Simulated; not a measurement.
# CsPbBr3 (Pm-3m): how G0W0 depends on its starting point

Aim: G0W0 for CsPbBr3 (Pm-3m) on several starting functionals, at one mesh, band count and screening cutoff.

Calculated with an electronic-structure code; G0W0 on several functionals, plane waves, PAW.

This is a report of a sequence of runs, with most program output left out.

In doubt: masses and optical values from hybrid runs of this build are listed as unsure (steps 6, 7, 8), which bears on the screening that GW takes from such a start.

## 1. The structure

The structure is cubic, space group Pm-3m (No. 221). Conventional cell: a = 5.870 Å, b = 5.870 Å, c = 5.870 Å, α = 90.00°, β = 90.00°, γ = 90.00°. Cs has 12 Br at 4.15 Å nearest. Pb has 6 Br at 2.94 Å nearest. Nearest to Br lie 2 Pb at 2.94 Å and 4 Cs at 4.15 Å. Farther neighbours and most contacts between anions are not listed.

The cell and positions come from the Crystallography Open Database and are kept as given unless a step says otherwise. Spin-orbit coupling is left out unless a step names it.

## 2. G0W0 on LDA

Now the one-shot GW correction: screening in the RPA, then the self-energy of the levels asked for. This step takes PAW set soft_1 files.

This step: G0W0 on LDA, plane waves, PAW; PAW set soft_1.

File input.yaml:

```yaml
crystal:
  lattice:
    - [5.87, 0.0, 0.0]
    - [0.0, 5.87, 0.0]
    - [0.0, 0.0, 5.87]
  atoms:
    - { symbol: Cs, position: [0.0, 0.0, 0.0] }
    - { symbol: Pb, position: [0.5, 0.5, 0.5] }
    - { symbol: Br, position: [0.0, 0.5, 0.5] }
    - { symbol: Br, position: [0.5, 0.0, 0.5] }
    - { symbol: Br, position: [0.5, 0.5, 0.0] }
kpoints:
  mp_grid: { grid: [2, 2, 2] }
hamiltonian:
  xc: lda
  pseudopotentials: { kind: paw, paw: { folder: soft_1 }, xc_functional: pbe }
scf:
  occupations: { method: fixed }
gw:
  n_empty_bands: 459
  ecut_chi: 100
  qp_bands: [v2, c2]
  qp_kpoints: band_edges
  screening: { model: contour_deformation }
```

Started as:

```console
$ dft run input.yaml --threads 2 --pin off --max-ram 92160MiB --backend cuda --events-out ev --progress --plain --runs-dir out --devices 1 --max-vram 13GiB
```

Run time: 7 s. Hardware: 1 × NVIDIA H100 80GB HBM3 (shared by 6 runs) with 2 threads of AMD EPYC 7R13 (Zen 3), shared host; peak memory 1.4 GiB.

This step gave:

- bands summed: 481
- RPA ε∞ on this mesh (eigenvalues): 14.69, 14.69, 14.69
- plane waves in the screening matrix: 461
- q-points in the mesh: 8
- G0W0 gap on the mesh: 2.246 eV
- k of the valence top: -0.5, -0.5, -0.5
- k of the conduction bottom: -0.5, -0.5, -0.5
- starting gap on the mesh: 1.299 eV
- Z at the valence top: 0.7435
- Z at the conduction bottom: 0.7614
- least direct G0W0 gap on the computed points: 2.246 eV

The gap on the mesh goes from 1.30 eV to 2.25 eV, a correction of +0.95 eV. Between the two edge states, bare exchange in place of the xc potential would open the gap by 6.30 eV, and correlation takes back 5.35 eV.

## 3. G0W0 on PBEsol

One-shot GW remembers its start. Another functional's orbitals and levels show by how much.

This step: G0W0 on PBEsol, plane waves, PAW; PAW set soft_1.

Changes to input.yaml since step 2:

```diff
@@ -14,3 +14,3 @@
 hamiltonian:
-  xc: lda
+  xc: pbesol
   pseudopotentials: { kind: paw, paw: { folder: soft_1 }, xc_functional: pbe }
```

Elapsed: 12 s, on 1 × NVIDIA H100 80GB HBM3 (shared by 6 runs) with 2 threads; peak memory 1.4 GiB.

This step gave:

| Item | Value |
| --- | --- |
| bands summed | 481 |
| RPA ε∞ on this mesh (eigenvalues) | 13.52, 13.52, 13.52 |
| plane waves in the screening matrix | 461 |
| q-points in the mesh | 8 |
| G0W0 gap on the mesh | 2.296 eV |
| k of the valence top | -0.5, -0.5, -0.5 |
| k of the conduction bottom | -0.5, -0.5, -0.5 |
| starting gap on the mesh | 1.358 eV |
| Z at the valence top | 0.7460 |
| Z at the conduction bottom | 0.7632 |
| least direct G0W0 gap on the computed points | 2.296 eV |

Against the run with 2×2×2 mesh, 459 empty bands, screening to 100 eV, PAW set soft_1 files on LDA, the gap moves by +0.05 eV, while the start moved by +0.06 eV.

## 4. G0W0 on PBE

This step: G0W0 on PBE, plane waves, PAW; PAW set soft_1.

Changes to input.yaml since step 3:

```diff
@@ -14,4 +14,4 @@
 hamiltonian:
-  xc: pbesol
-  pseudopotentials: { kind: paw, paw: { folder: soft_1 }, xc_functional: pbe }
+  xc: pbe
+  pseudopotentials: { kind: paw, paw: { folder: soft_1 } }
 scf:
```

Wall time 6.4 s (1 × NVIDIA H100 80GB HBM3 (shared by 6 runs) with 2 threads); peak memory 1.4 GiB.

This step gave:

```yaml
bands_summed: 481
rpa_eps_infinity_on_this_mesh_eigenvalues: 11.79, 11.79, 11.79
plane_waves_in_the_screening_matrix: 461
g0w0_gap_on_the_mesh: 2.357 eV
k_of_the_valence_top: -0.5, -0.5, -0.5
k_of_the_conduction_bottom: -0.5, -0.5, -0.5
starting_gap_on_the_mesh: 1.471 eV
least_direct_g0w0_gap_on_the_computed_points: 2.357 eV
```

Against the run with 2×2×2 mesh, 459 empty bands, screening to 100 eV, PAW set soft_1 files on PBEsol, the gap moves by +0.06 eV, while the start moved by +0.11 eV.

## 5. G0W0 on r2SCAN

This step: G0W0 on r2SCAN, plane waves, PAW; PAW set soft_1.

Changes to input.yaml since step 4:

```diff
@@ -14,3 +14,3 @@
 hamiltonian:
-  xc: pbe
+  xc: r2scan
   pseudopotentials: { kind: paw, paw: { folder: soft_1 } }
```

Wall time 13 s (1 × NVIDIA H100 80GB HBM3 (shared by 6 runs) with 2 threads); peak memory 1.7 GiB; 16 s of CPU time.

Numbers from this step:

* bands summed: 481
* RPA ε∞ on this mesh (eigenvalues): 8.102, 8.102, 8.102
* plane waves in the screening matrix: 461
* G0W0 gap on the mesh: 2.660 eV
* k of the valence top: -0.5, -0.5, -0.5
* k of the conduction bottom: -0.5, -0.5, -0.5
* starting gap on the mesh: 1.883 eV
* least direct G0W0 gap on the computed points: 2.660 eV

Against the run with 2×2×2 mesh, 459 empty bands, screening to 100 eV, PAW set soft_1 files on PBE, the gap moves by +0.30 eV, while the start moved by +0.41 eV.

## 6. G0W0 on HSE06

This step: G0W0 on HSE06, plane waves, PAW; PAW set soft_1.

Changes to input.yaml since step 5:

```diff
@@ -14,3 +14,3 @@
 hamiltonian:
-  xc: r2scan
+  xc: hse06
   pseudopotentials: { kind: paw, paw: { folder: soft_1 } }
```

Run time: 31 s. Hardware: 1 × NVIDIA H100 80GB HBM3 (shared by 6 runs) with 2 threads; peak memory 1.5 GiB.

Numbers from this step:

* bands summed: 481
* RPA ε∞ on this mesh (eigenvalues): 6.758, 6.758, 6.758
* plane waves in the screening matrix: 461
* G0W0 gap on the mesh: 2.813 eV
* k of the valence top: -0.5, -0.5, -0.5
* k of the conduction bottom: -0.5, -0.5, -0.5
* starting gap on the mesh: 2.202 eV
* least direct G0W0 gap on the computed points: 2.813 eV

Against the run with 2×2×2 mesh, 459 empty bands, screening to 100 eV, PAW set soft_1 files on r2SCAN, the gap moves by +0.15 eV, while the start moved by +0.32 eV.

## 7. G0W0 on PBE0

This step: G0W0 on PBE0, plane waves, PAW; PAW set soft_1.

Changes to input.yaml since step 6:

```diff
@@ -14,3 +14,3 @@
 hamiltonian:
-  xc: hse06
+  xc: pbe0
   pseudopotentials: { kind: paw, paw: { folder: soft_1 } }
```

Wall time 28 s (1 × NVIDIA H100 80GB HBM3 (shared by 6 runs) with 2 threads); peak memory 1.5 GiB; 34 s of CPU time.

Numbers from this step:

- bands summed: 481
- RPA ε∞ on this mesh (eigenvalues): 5.559, 5.559, 5.559
- plane waves in the screening matrix: 461
- G0W0 gap on the mesh: 3.065 eV
- k of the valence top: -0.5, -0.5, -0.5
- k of the conduction bottom: -0.5, -0.5, -0.5
- starting gap on the mesh: 2.899 eV
- least direct G0W0 gap on the computed points: 3.065 eV

Against the run with 2×2×2 mesh, 459 empty bands, screening to 100 eV, PAW set soft_1 files on HSE06, the gap moves by +0.25 eV, while the start moved by +0.70 eV.

## 8. G0W0 on Hartree-Fock

This step: G0W0 on Hartree-Fock, plane waves, PAW; PAW set soft_1.

Changes to input.yaml since step 7:

```diff
@@ -14,3 +14,3 @@
 hamiltonian:
-  xc: pbe0
+  xc: hf
   pseudopotentials: { kind: paw, paw: { folder: soft_1 } }
```

Run time: 34 s. Hardware: 1 × NVIDIA H100 80GB HBM3 (shared by 6 runs) with 2 threads; peak memory 1.6 GiB.

Numbers from this step:

```yaml
bands_summed: 481
rpa_eps_infinity_on_this_mesh_eigenvalues: 2.437, 2.437, 2.437
plane_waves_in_the_screening_matrix: 461
g0w0_gap_on_the_mesh: 4.646 eV
k_of_the_valence_top: -0.5, -0.5, -0.5
k_of_the_conduction_bottom: -0.5, -0.5, -0.5
starting_gap_on_the_mesh: 7.581 eV
least_direct_g0w0_gap_on_the_computed_points: 4.646 eV
```

Against the run with 2×2×2 mesh, 459 empty bands, screening to 100 eV, PAW set soft_1 files on PBE0, the gap moves by +1.58 eV, while the start moved by +4.68 eV.

## 9. Side by side

All on the 2×2×2 mesh with 459 empty bands and screening to 100 eV. Times are wall times on 1 × NVIDIA H100 80GB HBM3 (shared by 6 runs) with 2 threads of AMD EPYC 7R13 (Zen 3), shared host, good to a factor of about two.

```csv
start,starting gap (eV),shift (eV),G0W0 gap (eV),RPA ε∞ (harmonic mean),"Z (valence, conduction)",time
LDA,1.30,+0.95,2.25,14.69,"0.74, 0.76",7 s
PBEsol,1.36,+0.94,2.30,13.52,"0.75, 0.76",12 s
PBE,1.47,+0.89,2.36,11.79,"0.75, 0.77",6.4 s
r2SCAN,1.88,+0.78,2.66,8.10,"0.77, 0.78",13 s
HSE06,2.20,+0.61,2.81,6.76,"0.78, 0.80",31 s
PBE0,2.90,+0.17,3.07,5.56,"0.80, 0.82",28 s
Hartree-Fock,7.58,−2.93,4.65,2.44,"0.89, 0.90",34 s
```

The parts of the quasiparticle energy at the two band edges (eV; QP = start + Σx + Σc − Vxc):

```csv
run,edge,start,Σx,Σc,Vxc,Z,QP
LDA,valence top,3.52,-19.92,1.55,-18.04,0.74,3.20
LDA,conduction bottom,4.82,-7.78,-3.81,-12.21,0.76,5.44
PBEsol,valence top,3.77,-19.89,1.58,-17.80,0.75,3.26
PBEsol,conduction bottom,5.13,-7.75,-3.72,-11.90,0.76,5.56
PBE,valence top,3.89,-19.91,1.59,-17.73,0.75,3.29
PBE,conduction bottom,5.36,-7.74,-3.66,-11.69,0.77,5.65
r2SCAN,valence top,3.64,-20.00,1.46,-18.06,0.77,3.16
r2SCAN,conduction bottom,5.52,-7.67,-3.56,-11.52,0.78,5.82
```

## 10. What came out

```
G0W0@LDA          : 2.25 eV (start 1.30 eV)
G0W0@PBEsol       : 2.30 eV (start 1.36 eV)
G0W0@PBE          : 2.36 eV (start 1.47 eV)
G0W0@r2SCAN       : 2.66 eV (start 1.88 eV)
G0W0@HSE06        : 2.81 eV (start 2.20 eV)
G0W0@PBE0         : 3.07 eV (start 2.90 eV)
G0W0@Hartree-Fock : 4.65 eV (start 7.58 eV)
known limits      : not at the basis limit; no spin-orbit coupling; coarse k mesh
```

The starting gaps span 6.28 eV and the G0W0 gaps 2.40 eV. Between LDA and Hartree-Fock, 2.40 eV of the 6.28 eV survives, 38 %. Hartree-Fock screens less than LDA (ε∞ 2.44 against 14.69). Of the 2.40 eV by which its G0W0 gap is higher, the correlation part gives +2.20 eV, and exchange with the one-particle terms, which follow the orbitals, +0.20 eV. On Hartree-Fock the correction is negative: that start lies above its own G0W0 value. The smallest correction, +0.17 eV, is on PBE0, the start nearest to reproducing itself. Bands and cutoff are finite, so the gap is not at the basis limit. The miss can reach some tenths of an eV and take either sign; the mesh is an error of its own. The 2×2×2 mesh is coarse for this cell (its supercell is 12 Å along the shortest edge). The RPA ε∞ on it, from the LDA start, is 14.69; such meshes misread the long-range screening, most where the gap is narrow. The program warns that the mesh is coarse for exact exchange, which bears on the hybrid start's gap. Where an edge is built on 6p states of lead, bismuth or thallium, scalar-relativistic gaps usually stand too wide, by a few tenths to over one eV. This is the ideal cubic cell; many perovskites, halides above all, are cubic only on average, and local tilts or off-centring can widen the gap. The many-body steps are scalar-relativistic: spin-orbit coupling is not in them.

[Paths, hosts, dates, memory and timing lines, banners, echoed tables and standing remarks are left out of the program output.]

[Logs are printed without paths, hosts, clocks, repeated set-up lines and the standing remarks that a program may print on its own settings, such as how far it seeks lower states.]

[Runs of the session that timed out or met a known fault of the program may be left out.]

[Cells called generated may have been cut or substituted from an entry of the Crystallography Open Database or the Materials Project.]

[Hosts, paths, dates, database ids (printed as entryN), source tags and the programs' standing remarks are cut or masked in the printed files.]
